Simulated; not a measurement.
# AlN under biaxial strain, [001] free, part 2 of 3

How do the gap, the valleys and the masses of AlN change in a film strained to its substrate, grown along [001]? The cell was relaxed beforehand at this level; its volume lies 0.5 % under that of the starting entry.

DFT r2SCAN, scalar-relativistic, plane waves, PAW; PAW set soft_1.

So far, gap on the ground-state mesh (eV): step 2 (tight relaxation) 4.87; step 4 (band edges, strain +0 %) 4.87; step 6 (band edges, strain -0.5 %) 4.98; step 8 (band edges, strain +0.5 %) 4.77.

The database entry behind the starting cell differs from later determinations by our own check (inner coordinate u about 0.002 short), so it need not match the best structure at ambient conditions.

**10. Band edges, strain -1 %**

input.yaml

```yaml
crystal:
  lattice:
    - [3.0755319328, 0.0, 0.0]
    - [-1.5377659664, 2.6634887839, 0.0]
    - [0.0, 0.0, 5.0042106546]
  atoms:
    - { symbol: Al, position: [0.3333333333, 0.6666666667, 0.0005056557] }
    - { symbol: Al, position: [0.6666666667, 0.3333333333, 0.5005056557] }
    - { symbol: "N", position: [0.3333333333, 0.6666666667, 0.3794943443] }
    - { symbol: "N", position: [0.6666666667, 0.3333333333, 0.8794943443] }
kpoints:
  mp_grid: { grid: [6, 6, 4] }
hamiltonian:
  xc: r2scan
  pseudopotentials: { kind: paw, paw: { folder: soft_1 } }
scf:
  occupations: { method: gaussian, width: 0.01 }
  n_extra_bands: 10
output:
  eigenvalues: true
  eigenstates:
    kpoints:
      - [0.0, 0.0, 0.0]
      - [0.003915889, -0.001957944, 0.0]
      - [0.0, 0.003391259, 0.0]
      - [0.0, 0.0, 0.006371559]
      - [0.002768952, 0.001013507, 0.0]
      - [0.002768952, -0.003782458, 0.0]
      - [0.002768952, -0.001384476, 0.004505373]
      - [0.002768952, -0.001384476, -0.004505373]
      [... 98 more points cut here ...]
basis:
  ecutwfc: 600.0
checkpoint:
  read: start.run
  write: ck
  compress: false
  write_wavefunctions: false
  write_every: 100000
```

The run is started by

```console
> dft run input.yaml --threads 4 --pin off --max-ram 9216MiB --backend cpu --events-out ev --progress --plain --runs-dir out
```

Numbers of over 12 decimals in the logs are rounded to 6 here.

The program printed:

```text
[...]
Crystal: 4 atoms, lattice volume = 40.993 Å³
Basis set: ecut = 600 eV, 1387 PW (Γ), exchange–correlation on 100×100×160 points (64 copies of the dense FFT grid, shifted against one another)
Bands: 18, of which v1, the nominal top of the filled ones, is band 8 counted from 1 (7 counted from 0)
Symmetry: 12 space group operations
[...]
k-points: 21 of 144 (time reversal used)
[...]
--- Band table (eV; the first three rows and the last of 21) ---
  k-point 0: bands = [... 4 lower, 6.2710, 6.8926, 6.8926, 6.9827, 12.0700, 14.8823, 18.7028, 19.3909, ... 6 higher]
  k-point 1: bands = [... 4 lower, 6.3578, 6.3578, 6.7973, 6.7973, 13.0542, 14.9572, 18.3680, 19.3512, ... 6 higher]
  k-point 2: bands = [... 4 lower, 6.5732, 6.5732, 6.5732, 6.5732, 14.4884, 14.4884, 18.4502, 18.4502, ... 6 higher]
  k-point 20: bands = [... 4 lower, 3.1054, 3.1054, 6.1946, 6.1946, 15.1918, 15.1918, 15.7428, 15.7428, ... 6 higher]
[key lines of the parts left out:]
SCF converged after 2 iterations
Free energy (F): -1856.961913 eV
Fermi energy:    9.526313 eV
```

The job ended after 7.2 s (4 threads of Intel Xeon at 2.50GHz (Skylake/Cascade Lake), shared host; peak memory 0.42 GiB).

Principal masses from central differences at 0.008 and 0.03 1/Å; none where several bands meet, where no mass tensor could be fitted or where the gap at the point is too small for a parabola. Band extrema:

```csv
band,point,k1,k2,k3,valleys in the zone,degeneracy,E - E_VBM (eV),direct gap there (eV),m1 (m_e),m2 (m_e),m3 (m_e),DOS mass of one valley (m_e),conductivity mass (m_e),non-parabolicity (1/eV)
conduction,Γ,0,0,0,1,1,5.087,5.087,0.292,0.314,0.315,0.307,0.307,-
valence,Γ,0,0,0,1,1,0,5.087,0.251,6.79,6.82,2.27,0.702,-
```

The gap is 5.087 eV, +215 meV against the first member of the series.

**11. Cell, strain +1 %**

The cell differs from the one that the last finished run ended in (a 3.076 → 3.138 Å, b 3.076 → 3.138 Å, c 5.004 → 4.950 Å).

input.yaml

```yaml
crystal:
  lattice:
    - [3.137663891, 0.0, 0.0]
    - [-1.5688319455, 2.7172966382, 0.0]
    - [0.0, 0.0, 4.9498353696]
  atoms:
    - { symbol: Al, position: [0.3333333333, 0.6666666667, -0.0008294991] }
    - { symbol: Al, position: [0.6666666667, 0.3333333333, 0.4991705009] }
    - { symbol: "N", position: [0.3333333333, 0.6666666667, 0.3808294991] }
    - { symbol: "N", position: [0.6666666667, 0.3333333333, 0.8808294991] }
kpoints:
  mp_grid: { grid: [6, 6, 4] }
hamiltonian:
  xc: r2scan
  pseudopotentials: { kind: paw, paw: { folder: soft_1 } }
scf:
  occupations: { method: gaussian, width: 0.02 }
output:
  forces: true
  stress: true
  eigenvalues: true
basis:
  ecutwfc: 600.0
relax:
  adjacent_minimum: "off"
  f_tol: 0.001
  max_steps: 60
```

The program printed:

```text
[...]
Crystal: 4 atoms, lattice volume = 42.202 Å³
Basis set: ecut = 600 eV, 1411 PW (Γ), exchange–correlation on 108×108×160 points (64 copies of the dense FFT grid, shifted against one another)
Bands: 12, of which v1, the nominal top of the filled ones, is band 8 counted from 1 (7 counted from 0)
Symmetry: 12 space group operations
[...]
--- Relaxed structure (6 steps of the walk, 6 accepted, 0 SCFs on fresh bases) ---
  F+E_penalty+E_count = -1856.96249916 eV   max|allowed force component| = 6.774e-4 eV/Å
  atoms:
    - { symbol: Al, position: [0.333333, 0.666667, -0.00218424] }
    - { symbol: Al, position: [0.666667, 0.333333, 0.497816] }
    - { symbol: N, position: [0.333333, 0.666667, 0.382184] }
    - { symbol: N, position: [0.666667, 0.333333, 0.882184] }
[key lines of the parts left out:]
SCF converged after 2 iterations
Free energy (F): -1856.962499 eV
Fermi energy:    9.199978 eV
P = ⅓ Tr σ = -3.1355 GPa (-31.355 kbar)
```

Wall time 14 s (4 threads); peak memory 0.47 GiB.

With a free strain of -0.56 %, built into this cell, the stress on the free axis is gone.

**12. Band edges, strain +1 %**

input.yaml

```yaml
crystal:
  lattice:
    - [3.137663891, 0.0, 0.0]
    - [-1.5688319455, 2.7172966382, 0.0]
    - [0.0, 0.0, 4.9498353696]
  atoms:
    - { symbol: Al, position: [0.3333333333, 0.6666666667, -0.002184243] }
    - { symbol: Al, position: [0.6666666667, 0.3333333333, 0.497815757] }
    - { symbol: "N", position: [0.3333333333, 0.6666666667, 0.382184243] }
    - { symbol: "N", position: [0.6666666667, 0.3333333333, 0.882184243] }
kpoints:
  mp_grid: { grid: [6, 6, 4] }
hamiltonian:
  xc: r2scan
  pseudopotentials: { kind: paw, paw: { folder: soft_1 } }
scf:
  occupations: { method: gaussian, width: 0.01 }
  n_extra_bands: 10
output:
  eigenvalues: true
  eigenstates:
    kpoints:
      - [0.0, 0.0, 0.0]
      - [0.003994998, -0.001997499, 0.0]
      - [0.0, 0.00345977, 0.0]
      - [0.0, 0.0, 0.006302326]
      - [0.00282489, 0.001033982, 0.0]
      - [0.00282489, -0.003858871, 0.0]
      - [0.00282489, -0.001412445, 0.004456418]
      - [0.00282489, -0.001412445, -0.004456418]
      [... 98 more points cut here ...]
basis:
  ecutwfc: 600.0
checkpoint:
  read: start.run
  write: ck
  compress: false
  write_wavefunctions: false
  write_every: 100000
```

The program printed:

```text
[...]
Crystal: 4 atoms, lattice volume = 42.202 Å³
Basis set: ecut = 600 eV, 1411 PW (Γ), exchange–correlation on 108×108×160 points (64 copies of the dense FFT grid, shifted against one another)
Bands: 18, of which v1, the nominal top of the filled ones, is band 8 counted from 1 (7 counted from 0)
Symmetry: 12 space group operations
[...]
k-points: 21 of 144 (time reversal used)
[...]
--- Band table (eV; the first three rows and the last of 21) ---
  k-point 0: bands = [... 4 lower, 5.8160, 6.5209, 6.5209, 6.8709, 11.5291, 14.0276, 18.3662, 18.5585, ... 6 higher]
  k-point 1: bands = [... 4 lower, 5.9139, 5.9139, 6.4123, 6.4123, 12.4950, 14.1507, 18.0001, 18.5112, ... 6 higher]
  k-point 2: bands = [... 4 lower, 6.1577, 6.1577, 6.1577, 6.1577, 13.8282, 13.8282, 18.0436, 18.0436, ... 6 higher]
  k-point 20: bands = [... 4 lower, 2.9069, 2.9069, 6.0380, 6.0380, 14.9524, 14.9524, 15.3900, 15.3900, ... 6 higher]
[key lines of the parts left out:]
SCF converged after 2 iterations
Free energy (F): -1856.962499 eV
Fermi energy:    9.199980 eV
```

The job ended after 7.9 s (4 threads; peak memory 0.43 GiB; 28 s of CPU time).

Principal masses from central differences at 0.008 and 0.03 1/Å; none where several bands meet, where no mass tensor could be fitted or where the gap at the point is too small for a parabola. Band extrema:

```csv
band,point,k1,k2,k3,valleys in the zone,degeneracy,E - E_VBM (eV),direct gap there (eV),m1 (m_e),m2 (m_e),m3 (m_e),DOS mass of one valley (m_e),conductivity mass (m_e),non-parabolicity (1/eV)
conduction,Γ,0,0,0,1,1,4.658,4.658,0.299,0.3,0.3,0.3,0.3,-
valence,Γ,0,0,0,1,1,0,4.658,0.253,3.78,3.78,1.53,0.669,-
```

The gap is 4.658 eV, -214 meV against the first member of the series.

**13. Cell, strain -1.5 %**

The cell differs from the one that the last finished run ended in (a 3.138 → 3.060 Å, b 3.138 → 3.060 Å, c 4.950 → 5.017 Å).

input.yaml

```yaml
crystal:
  lattice:
    - [3.0599989433, 0.0, 0.0]
    - [-1.5299994716, 2.6500368204, 0.0]
    - [0.0, 0.0, 5.0170082911]
  atoms:
    - { symbol: Al, position: [0.3333333333, 0.6666666667, -0.0008294991] }
    - { symbol: Al, position: [0.6666666667, 0.3333333333, 0.4991705009] }
    - { symbol: "N", position: [0.3333333333, 0.6666666667, 0.3808294991] }
    - { symbol: "N", position: [0.6666666667, 0.3333333333, 0.8808294991] }
kpoints:
  mp_grid: { grid: [6, 6, 4] }
hamiltonian:
  xc: r2scan
  pseudopotentials: { kind: paw, paw: { folder: soft_1 } }
scf:
  occupations: { method: gaussian, width: 0.02 }
output:
  forces: true
  stress: true
  eigenvalues: true
basis:
  ecutwfc: 600.0
relax:
  adjacent_minimum: "off"
  f_tol: 0.001
  max_steps: 60
```

The program printed:

```text
[...]
Crystal: 4 atoms, lattice volume = 40.683 Å³
Basis set: ecut = 600 eV, 1353 PW (Γ), exchange–correlation on 100×100×180 points (64 copies of the dense FFT grid, shifted against one another)
Bands: 12, of which v1, the nominal top of the filled ones, is band 8 counted from 1 (7 counted from 0)
Symmetry: 12 space group operations
[...]
--- Relaxed structure (5 steps of the walk, 5 accepted, 0 SCFs on fresh bases) ---
  F+E_penalty+E_count = -1856.94530008 eV   max|allowed force component| = 3.005e-4 eV/Å
  atoms:
    - { symbol: Al, position: [0.333333, 0.666667, 0.00117562] }
    - { symbol: Al, position: [0.666667, 0.333333, 0.501176] }
    - { symbol: N, position: [0.333333, 0.666667, 0.378824] }
    - { symbol: N, position: [0.666667, 0.333333, 0.878824] }
[key lines of the parts left out:]
SCF converged after 2 iterations
Free energy (F): -1856.945300 eV
Fermi energy:    9.609332 eV
P = ⅓ Tr σ = 5.2023 GPa (52.023 kbar)
```

Wall time 12 s (4 threads); peak memory 0.48 GiB.

With a free strain of +0.79 %, built into this cell, the stress on the free axis is gone.

**14. Band edges, strain -1.5 %**

input.yaml

```yaml
crystal:
  lattice:
    - [3.0599989433, 0.0, 0.0]
    - [-1.5299994716, 2.6500368204, 0.0]
    - [0.0, 0.0, 5.0170082911]
  atoms:
    - { symbol: Al, position: [0.3333333333, 0.6666666667, 0.0011756207] }
    - { symbol: Al, position: [0.6666666667, 0.3333333333, 0.5011756207] }
    - { symbol: "N", position: [0.3333333333, 0.6666666667, 0.3788243793] }
    - { symbol: "N", position: [0.6666666667, 0.3333333333, 0.8788243793] }
kpoints:
  mp_grid: { grid: [6, 6, 4] }
hamiltonian:
  xc: r2scan
  pseudopotentials: { kind: paw, paw: { folder: soft_1 } }
scf:
  occupations: { method: gaussian, width: 0.01 }
  n_extra_bands: 10
output:
  eigenvalues: true
  eigenstates:
    kpoints:
      - [0.0, 0.0, 0.0]
      - [0.003896112, -0.001948056, 0.0]
      - [0.0, 0.003374132, 0.0]
      - [0.0, 0.0, 0.006387853]
      - [0.002754967, 0.001008388, 0.0]
      - [0.002754967, -0.003763355, 0.0]
      - [0.002754967, -0.001377483, 0.004516894]
      - [0.002754967, -0.001377483, -0.004516894]
      [... 98 more points cut here ...]
basis:
  ecutwfc: 600.0
checkpoint:
  read: start.run
  write: ck
  compress: false
  write_wavefunctions: false
  write_every: 100000
```

The program printed:

```text
[...]
Crystal: 4 atoms, lattice volume = 40.683 Å³
Basis set: ecut = 600 eV, 1353 PW (Γ), exchange–correlation on 100×100×180 points (64 copies of the dense FFT grid, shifted against one another)
Bands: 18, of which v1, the nominal top of the filled ones, is band 8 counted from 1 (7 counted from 0)
Symmetry: 12 space group operations
[...]
k-points: 21 of 144 (time reversal used)
[...]
--- Band table (eV; the first three rows and the last of 21) ---
  k-point 0: bands = [... 4 lower, 6.3923, 6.9943, 6.9943, 7.0121, 12.2066, 15.1068, 18.7935, 19.6084, ... 6 higher]
  k-point 1: bands = [... 4 lower, 6.4764, 6.4764, 6.9020, 6.9020, 13.1976, 15.1695, 18.4656, 19.5705, ... 6 higher]
  k-point 2: bands = [... 4 lower, 6.6851, 6.6851, 6.6851, 6.6851, 14.6608, 14.6608, 18.5592, 18.5592, ... 6 higher]
  k-point 20: bands = [... 4 lower, 3.1598, 3.1598, 6.2391, 6.2391, 15.2531, 15.2531, 15.8373, 15.8373, ... 6 higher]
[key lines of the parts left out:]
SCF converged after 2 iterations
Free energy (F): -1856.945300 eV
Fermi energy:    9.609333 eV
```

The job ended after 7.7 s (4 threads; peak memory 0.43 GiB; 28 s of CPU time).

Principal masses from central differences at 0.008 and 0.03 1/Å; none where several bands meet, where no mass tensor could be fitted or where the gap at the point is too small for a parabola. Band extrema:

```csv
band,point,k1,k2,k3,valleys in the zone,degeneracy,E - E_VBM (eV),direct gap there (eV),m1 (m_e),m2 (m_e),m3 (m_e),DOS mass of one valley (m_e),conductivity mass (m_e),non-parabolicity (1/eV)
conduction,Γ,0,0,0,1,1,5.194,5.194,0.29,0.322,0.322,0.311,0.311,-
valence,Γ,0,0,0,1,1,0,5.194,-,-,-,-,-,-
```

The gap is 5.194 eV, +322 meV against the first member of the series. An edge has no usable curvature at the listed point, so the true extremum may lie a little off it.

**15. Cell, strain +1.5 %**

The cell differs from the one that the last finished run ended in (a 3.060 → 3.153 Å, b 3.060 → 3.153 Å, c 5.017 → 4.935 Å).

input.yaml

```yaml
crystal:
  lattice:
    - [3.1531968806, 0.0, 0.0]
    - [-1.5765984403, 2.7307486017, 0.0]
    - [0.0, 0.0, 4.9351908977]
  atoms:
    - { symbol: Al, position: [0.3333333333, 0.6666666667, -0.0008294991] }
    - { symbol: Al, position: [0.6666666667, 0.3333333333, 0.4991705009] }
    - { symbol: "N", position: [0.3333333333, 0.6666666667, 0.3808294991] }
    - { symbol: "N", position: [0.6666666667, 0.3333333333, 0.8808294991] }
kpoints:
  mp_grid: { grid: [6, 6, 4] }
hamiltonian:
  xc: r2scan
  pseudopotentials: { kind: paw, paw: { folder: soft_1 } }
scf:
  occupations: { method: gaussian, width: 0.02 }
output:
  forces: true
  stress: true
  eigenvalues: true
basis:
  ecutwfc: 600.0
relax:
  adjacent_minimum: "off"
  f_tol: 0.001
  max_steps: 60
```

The program printed:

```text
[...]
Crystal: 4 atoms, lattice volume = 42.495 Å³
Basis set: ecut = 600 eV, 1411 PW (Γ), exchange–correlation on 108×108×160 points (64 copies of the dense FFT grid, shifted against one another)
Bands: 12, of which v1, the nominal top of the filled ones, is band 8 counted from 1 (7 counted from 0)
Symmetry: 12 space group operations
[...]
--- Relaxed structure (5 steps of the walk, 5 accepted, 0 SCFs on fresh bases) ---
  F+E_penalty+E_count = -1856.94734205 eV   max|allowed force component| = 3.111e-5 eV/Å
  atoms:
    - { symbol: Al, position: [0.333333, 0.666667, -0.00286481] }
    - { symbol: Al, position: [0.666667, 0.333333, 0.497135] }
    - { symbol: N, position: [0.333333, 0.666667, 0.382865] }
    - { symbol: N, position: [0.666667, 0.333333, 0.882865] }
[key lines of the parts left out:]
SCF converged after 2 iterations
Free energy (F): -1856.947342 eV
Fermi energy:    9.120996 eV
P = ⅓ Tr σ = -4.5994 GPa (-45.994 kbar)
```

Run time: 12 s. Hardware: 4 threads; peak memory 0.48 GiB.

With a free strain of -0.85 %, built into this cell, the stress on the free axis is gone.

**16. Band edges, strain +1.5 %**

input.yaml

```yaml
crystal:
  lattice:
    - [3.1531968806, 0.0, 0.0]
    - [-1.5765984403, 2.7307486017, 0.0]
    - [0.0, 0.0, 4.9351908977]
  atoms:
    - { symbol: Al, position: [0.3333333333, 0.6666666667, -0.0028648141] }
    - { symbol: Al, position: [0.6666666667, 0.3333333333, 0.4971351859] }
    - { symbol: "N", position: [0.3333333333, 0.6666666667, 0.3828648141] }
    - { symbol: "N", position: [0.6666666667, 0.3333333333, 0.8828648141] }
kpoints:
  mp_grid: { grid: [6, 6, 4] }
hamiltonian:
  xc: r2scan
  pseudopotentials: { kind: paw, paw: { folder: soft_1 } }
scf:
  occupations: { method: gaussian, width: 0.01 }
  n_extra_bands: 10
output:
  eigenvalues: true
  eigenstates:
    kpoints:
      - [0.0, 0.0, 0.0]
      - [0.004014775, -0.002007387, 0.0]
      - [0.0, 0.003476897, 0.0]
      - [0.0, 0.0, 0.00628368]
      - [0.002838875, 0.0010391, 0.0]
      - [0.002838875, -0.003877975, 0.0]
      - [0.002838875, -0.001419437, 0.004443233]
      - [0.002838875, -0.001419437, -0.004443233]
      [... 98 more points cut here ...]
basis:
  ecutwfc: 600.0
checkpoint:
  read: start.run
  write: ck
  compress: false
  write_wavefunctions: false
  write_every: 100000
```

The program printed:

```text
[...]
Crystal: 4 atoms, lattice volume = 42.495 Å³
Basis set: ecut = 600 eV, 1411 PW (Γ), exchange–correlation on 108×108×160 points (64 copies of the dense FFT grid, shifted against one another)
Bands: 18, of which v1, the nominal top of the filled ones, is band 8 counted from 1 (7 counted from 0)
Symmetry: 12 space group operations
[...]
k-points: 21 of 144 (time reversal used)
[...]
--- Band table (eV; the first three rows and the last of 21) ---
  k-point 0: bands = [... 4 lower, 5.7096, 6.4367, 6.4367, 6.8448, 11.3972, 13.8250, 18.2900, 18.3602, ... 6 higher]
  k-point 1: bands = [... 4 lower, 5.8105, 5.8105, 6.3246, 6.3246, 12.3607, 13.9604, 17.9149, 18.3108, ... 6 higher]
  k-point 2: bands = [... 4 lower, 6.0619, 6.0619, 6.0619, 6.0619, 13.6721, 13.6721, 17.9496, 17.9496, ... 6 higher]
  k-point 20: bands = [... 4 lower, 2.8623, 2.8623, 6.0048, 6.0048, 14.8947, 14.8947, 15.3091, 15.3091, ... 6 higher]
[key lines of the parts left out:]
SCF converged after 2 iterations
Free energy (F): -1856.947342 eV
Fermi energy:    9.120994 eV
```

Wall time 6.5 s (4 threads); peak memory 0.43 GiB.

Principal masses from central differences at 0.008 and 0.03 1/Å; none where several bands meet, where no mass tensor could be fitted or where the gap at the point is too small for a parabola. Band extrema:

```csv
band,point,k1,k2,k3,valleys in the zone,degeneracy,E - E_VBM (eV),direct gap there (eV),m1 (m_e),m2 (m_e),m3 (m_e),DOS mass of one valley (m_e),conductivity mass (m_e),non-parabolicity (1/eV)
conduction,Γ,0,0,0,1,1,4.552,4.552,0.296,0.296,0.3,0.297,0.297,-
valence,Γ,0,0,0,1,1,0,4.552,0.254,3.52,3.52,1.46,0.665,-
```

The gap is 4.552 eV, -320 meV against the first member of the series.

**17. Cell, strain -2 %**

The cell differs from the one that the last finished run ended in (a 3.153 → 3.044 Å, b 3.153 → 3.044 Å, c 4.935 → 5.030 Å).

input.yaml

```yaml
crystal:
  lattice:
    - [3.0444659537, 0.0, 0.0]
    - [-1.5222329769, 2.6365848568, 0.0]
    - [0.0, 0.0, 5.0297872278]
  atoms:
    - { symbol: Al, position: [0.3333333333, 0.6666666667, -0.0008294991] }
    - { symbol: Al, position: [0.6666666667, 0.3333333333, 0.4991705009] }
    - { symbol: "N", position: [0.3333333333, 0.6666666667, 0.3808294991] }
    - { symbol: "N", position: [0.6666666667, 0.3333333333, 0.8808294991] }
kpoints:
  mp_grid: { grid: [6, 6, 4] }
hamiltonian:
  xc: r2scan
  pseudopotentials: { kind: paw, paw: { folder: soft_1 } }
scf:
  occupations: { method: gaussian, width: 0.02 }
output:
  forces: true
  stress: true
  eigenvalues: true
basis:
  ecutwfc: 600.0
relax:
  adjacent_minimum: "off"
  f_tol: 0.001
  max_steps: 60
```

The program printed:

```text
[...]
Crystal: 4 atoms, lattice volume = 40.374 Å³
Basis set: ecut = 600 eV, 1317 PW (Γ), exchange–correlation on 100×100×180 points (64 copies of the dense FFT grid, shifted against one another)
Bands: 12, of which v1, the nominal top of the filled ones, is band 8 counted from 1 (7 counted from 0)
Symmetry: 12 space group operations
[...]
--- Relaxed structure (5 steps of the walk, 5 accepted, 0 SCFs on fresh bases) ---
  F+E_penalty+E_count = -1856.92166371 eV   max|allowed force component| = 1.155e-4 eV/Å
  atoms:
    - { symbol: Al, position: [0.333333, 0.666667, 0.00184383] }
    - { symbol: Al, position: [0.666667, 0.333333, 0.501844] }
    - { symbol: N, position: [0.333333, 0.666667, 0.378156] }
    - { symbol: N, position: [0.666667, 0.333333, 0.878156] }
[key lines of the parts left out:]
SCF converged after 2 iterations
Free energy (F): -1856.921664 eV
Fermi energy:    9.720551 eV
P = ⅓ Tr σ = 7.0671 GPa (70.671 kbar)
```

Run time: 12 s. Hardware: 4 threads; peak memory 0.48 GiB; 38 s of CPU time.

With a free strain of +1.05 %, built into this cell, the stress on the free axis is gone.

(Part 2 of 3 ends here.)

[Launcher and loader lines and one remark on files are left out of these logs.]

[Logs are printed without paths, hosts, clocks, repeated set-up lines and the standing remarks that a program may print on its own settings, such as how far it seeks lower states.]

[Hosts, paths, dates, database ids (printed as entryN), source tags and the programs' standing remarks are cut or masked in the printed files.]
